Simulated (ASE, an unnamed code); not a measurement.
# How settings change the result for Zhiqinite (Fddd), TiSi2 (72 atoms), part 2 of 2

One fixed geometry of Zhiqinite (Fddd), TiSi2 (72 atoms) is solved on a ladder of settings. A setting counts as converged where the r.m.s. difference of forces stays under 1 % of the r.m.s. force.

unnamed code; Kohn-Sham DFT, PBE, PAW (set soft_2), plane waves.

So far. Step 9 (Cutoff 500 eV): Forces differ from the reference by 0.11 meV/Å r.m.s., 0.015 % of their size, well within a tolerance of 1 %; the energy by -0.45 meV/atom. Step 10 (Dispersion D4): Forces differ from the reference by 5.8 meV/Å r.m.s., 0.83 % of their size; the pressure by -4.5 GPa.

The database entry behind the starting cell is an old determination (1939), so it need not match the best structure at ambient conditions.

### 12. What the reference run shows (continued)

Valence density in the ab plane at fractional z = 0.001, with atoms of Ti and Si within 0.2 Å of it. It is the smooth field of the valence electrons, not physical close to the nuclei.

Values in units of 1e0 e/Å³, 12 rows by 16 columns, each cell a mean:
```
0.3 0.4 4.7 1.8 0.3 0.3 0.3 2.3 3.9 0.3 0.3 0.3 0.9 4.1 0.5 0.3
0.2 0.3 0.4 0.3 0.3 0.2 0.3 0.3 0.3 0.3 0.2 0.3 0.2 0.3 0.2 0.3
0.3 0.3 0.4 0.3 0.3 0.3 0.3 0.3 0.3 0.3 0.3 0.3 0.3 0.3 0.3 0.3
0.3 0.3 0.2 0.3 0.3 0.3 0.3 0.3 0.3 0.2 0.3 0.3 0.3 0.2 0.3 0.3
0.5 0.3 0.3 0.4 0.4 1.0 0.3 0.3 0.3 0.3 0.6 0.4 0.3 0.3 0.3 0.5
4.6 0.3 0.3 0.3 2.3 7.1 0.6 0.3 0.3 0.3 5.5 3.0 0.3 0.3 0.3 3.9
3.8 0.3 0.3 0.3 1.4 4.2 0.4 0.3 0.3 0.3 4.6 2.5 0.3 0.3 0.3 3.3
0.4 0.3 0.2 0.3 0.3 0.3 0.2 0.3 0.3 0.3 0.4 0.3 0.3 0.2 0.4 0.3
0.4 0.3 0.3 0.3 0.3 0.4 0.3 0.3 0.3 0.3 0.3 0.3 0.3 0.3 0.3 0.3
0.2 0.3 0.3 0.3 0.3 0.2 0.3 0.3 0.3 0.3 0.3 0.3 0.3 0.3 0.3 0.3
0.3 0.3 0.6 0.4 0.3 0.3 0.3 0.5 0.7 0.3 0.3 0.4 0.4 1.2 0.3 0.3
0.3 0.5 6.0 2.4 0.3 0.3 0.2 3.4 5.5 0.4 0.3 0.3 1.8 7.6 0.8 0.2
```
Columns run along a (14.3 Å), rows up along b (8.2 Å). Atoms in or near the plane, at fractional coordinates: Ti at (0.16, 0.00), Ti at (0.00, 0.49), Si at (0.17, 0.67), Si at (0.01, 0.84), Si at (0.01, 0.17), Si at (0.17, 0.34), Ti at (0.50, 0.00), Ti at (0.33, 0.51), Si at (0.50, 0.66), Si at (0.34, 0.84), Si at (0.33, 0.17), Si at (0.50, 0.33), Ti at (0.83, 0.01), Ti at (0.67, 0.49) and more.

Electrostatic potential energy in the ab plane at fractional z = 0.001, with atoms of Ti and Si within 0.2 Å of it. With pseudopotentials it is smooth inside the atoms' cores, unlike the true potential.

Ten even steps from '0' (-50 eV) to '9' (13 eV), each cell a mean:
```
8999743458999889985434699988999644469999
5689865579986457997556899755799865689986
0269988899972015899888998411489998999962
0059999999961004899999998200379999999950
1269998899973126999999998411489999999962
5689975579997678998667999866899865689986
9999830148999999985114899999999620169999
9999720038999999983002799999999610058999
8999841258998789984113899988999731269998
5689986689975458997557999755689875689975
4479999999854346999989998544479999999854
3479999999854346999999997433479999999743
4579987789964457999888998544589988899854
6799852258987779997435899766799853479986
8999720038999999985002799999999620058999
9999830038999999984002699999999610048999
7899863369987789996324899988999842379998
2379998899962137999778999633689987899974
0058999999840016999999998300379999999961
0158999999851027999999998300279998999961
3479976789975458998767899622589865689985
8899854468998889996444799877899644469998
9999743357999999985334699999998543358999
```
Columns run along a (14.3 Å; values clipped at the 3rd and 97th percentile), rows up along b (8.2 Å). Atoms in or near the plane, at fractional coordinates: Ti at (0.16, 0.00), Ti at (0.00, 0.49), Si at (0.17, 0.67), Si at (0.01, 0.84), Si at (0.01, 0.17), Si at (0.17, 0.34), Ti at (0.50, 0.00), Ti at (0.33, 0.51), Si at (0.50, 0.66), Si at (0.34, 0.84), Si at (0.33, 0.17), Si at (0.50, 0.33), Ti at (0.83, 0.01), Ti at (0.67, 0.49) and more.

Mean intrinsic-atomic-orbital charges: Si -0.13, Ti +0.27 e. Charges this small depend on the projection, at times even in sign. Within 0.4 eV of the Fermi level the largest share is Ti d (67 % of the projected weight).

### 13. Local order

These statistics describe the geometry on which the runs were made.

Density 4.12 g/cm³, 13.96 Å³ an atom.

g(r), total and by pair (bins of 0.2 Å):

```
r (Å)  total  Si-Si  Si-Ti  Ti-Ti
 2.30   0.16   0.18   0.18   0.00
 2.50   2.71   1.88   4.23   0.00
 2.70   3.72   2.85   5.51   0.00
 2.90   1.33   1.02   1.88   0.31
 3.10   1.18   1.84   0.00   3.26
 3.30   0.93   1.37   0.00   2.85
 3.50   0.03   0.03   0.00   0.12
 3.70   0.00   0.00   0.00   0.00
 3.90   0.01   0.00   0.02   0.00
 4.10   1.02   0.75   1.54   0.00
 4.30   1.59   1.16   2.43   0.00
 4.50   1.25   1.23   1.38   0.81
 4.70   1.87   2.71   0.05   5.71
 4.90   1.22   1.85   0.00   3.55
 5.10   0.09   0.14   0.01   0.22
 5.30   0.98   0.83   1.37   0.00
 5.50   2.20   1.50   3.44   0.00
 5.70   0.89   0.75   1.24   0.08
 5.90   0.50   0.72   0.01   1.58
 6.10   0.14   0.24   0.02   0.23
 6.30   0.75   0.55   1.14   0.00
 6.50   1.79   1.57   2.21   0.94
 6.70   1.23   1.52   0.61   2.57
 6.90   0.33   0.51   0.01   0.94
 7.10   0.51   0.46   0.69   0.00
 7.30   2.38   1.80   3.46   0.41
 7.50   1.35   1.58   0.85   2.46
 7.70   0.66   1.00   0.05   1.79
```

Local excerpt of 14 atoms (numbers count through the whole input) about Ti2, which bears the longest force; x, y, z are measured from there.

```
atom      x      y      z  distance (Å)  intrinsic-atomic-orbital charge (e)     Fx     Fy  Fz (eV/Å)
 Ti2   0.00   0.00   0.00          0.00                                 0.26  -1.37   0.04       2.38
Si13   1.10  -0.68  -1.99          2.37                                -0.13   0.47  -0.51      -1.08
Si14  -1.19   0.71  -2.02          2.45                                -0.14  -1.07  -0.04      -0.50
Si16   1.13   0.74   2.25          2.62                                -0.14  -0.08  -0.12      -0.18
Si20   2.22   1.43   0.06          2.64                                -0.13   1.11  -0.47       1.11
Si15  -1.19  -0.75   2.27          2.67                                -0.13  -0.44   0.55      -0.84
 Si9   2.33  -1.36   0.18          2.70                                -0.14   0.19   0.24      -0.89
Si10  -0.07  -2.72   0.09          2.72                                -0.13  -0.33  -0.34      -0.14
Si19  -0.12   2.73   0.15          2.74                                -0.12  -0.06   0.30      -0.17
Si68  -2.44   1.43   0.15          2.84                                -0.14  -0.08  -0.27      -0.76
Si57  -2.50  -1.44   0.02          2.89                                -0.13   0.26   0.79       0.64
 Ti5   1.08   2.02  -1.93          2.99                                 0.24   0.25   0.68      -1.76
 Ti8   1.09  -1.97   2.14          3.10                                 0.26   0.34  -1.21       1.65
 Ti6  -1.33  -2.12  -1.99          3.19                                 0.28   0.76   0.60      -1.39
```

### 14. Results

| Property | Result |
| --- | --- |
| free energy per atom | -1257.5856 eV/atom |
| density | 4.125 g/cm³ |
| pressure | 3.827 GPa |
| r.m.s. force component | 0.6983 eV/Å |
| wall time of the 9 DFT runs | 10 min |

What this shows: Tightening the reference moves its forces by 0.015 % with a cutoff of 500 eV and 7.1 % with the k-mesh 2×3×3, so it isn't converged in k-sampling. Of the other numerical variants, support functions high (0.020 %) stays within 1 % of the reference. Accuracy low had no effect here: forces stay within 0.002 meV/Å and the energy within 0.002 meV/atom. Among the changes of functional, dispersion, potentials or spin set against this reference, functional BLYP moves the forces most, by 46 meV/Å r.m.s. (6.6 %). At 72 atoms the run with support functions high takes roughly 4.6 times the time of plane waves (whose run also made extra analyses, so the like-for-like ratio is larger), in 11 SCF cycles against 7. Differences between support functions and plane waves include what basis error the plane-wave run still has.

8 levels are partly filled, by over 2 % (on the run's k-points): at this level the cell shows no clear gap.

Caveats: The geometry starts from published positions, was displaced at random and isn't relaxed at this level: its force components are 0.70 eV/Å r.m.s. The pressure of 3.8 GPa belongs to a cell and atoms that aren't relaxed at this level.

Wall times in the study that this comes from, which may hold more runs than are used here (TiSi2, 72 atoms), on shared hosts:

| program | run | level | k-mesh | cutoff | hardware | wall time |
| --- | --- | --- | --- | --- | --- | --- |
| ASE | building the cell | – | – | – | 1 thread of Intel Xeon at 2.80GHz (Skylake/Cascade Lake) | 1.4 s |
| unnamed code | SCF and DOS | PBE | 1×2×2 | 420 eV | 8 threads of Arm Neoverse V2 | 32 s |
| unnamed code | SCF and DOS | PBE | 1×2×2 | 1230 eV | 8 threads of Arm Neoverse V2 | 2.5 min |
| unnamed code | SCF and DOS | PBEsol | 1×2×2 | 420 eV | 8 threads of Arm Neoverse V2 | 30 s |
| unnamed code | SCF and DOS (altered settings) | PBE | 1×2×2 | 420 eV | 8 threads of Arm Neoverse V2 | 30 s |
| unnamed code | SCF | PBE, high-accuracy support functions | 1×2×2 | 420 eV | 8 threads of Arm Neoverse V2 | 2.4 min |
| unnamed code | SCF and DOS | PBE | 2×3×3 | 420 eV | 8 threads of Arm Neoverse V2 | 2.1 min |
| unnamed code | SCF and DOS | BLYP | 1×2×2 | 420 eV | 8 threads of Arm Neoverse V2 | 31 s |
| unnamed code | SCF and DOS | PBE | 1×2×2 | 500 eV | 8 threads of Arm Neoverse V2 | 41 s |
| unnamed code | SCF and DOS | PBE+D4 | 1×2×2 | 420 eV | 8 threads of Arm Neoverse V2 | 31 s |

[Logs are printed without paths, hosts, clocks, repeated set-up lines and the standing remarks that a program may print on its own settings, such as how far it seeks lower states.]

[Hosts, paths, dates, database ids (printed as entryN), source tags and the programs' standing remarks are cut or masked in the printed files.]
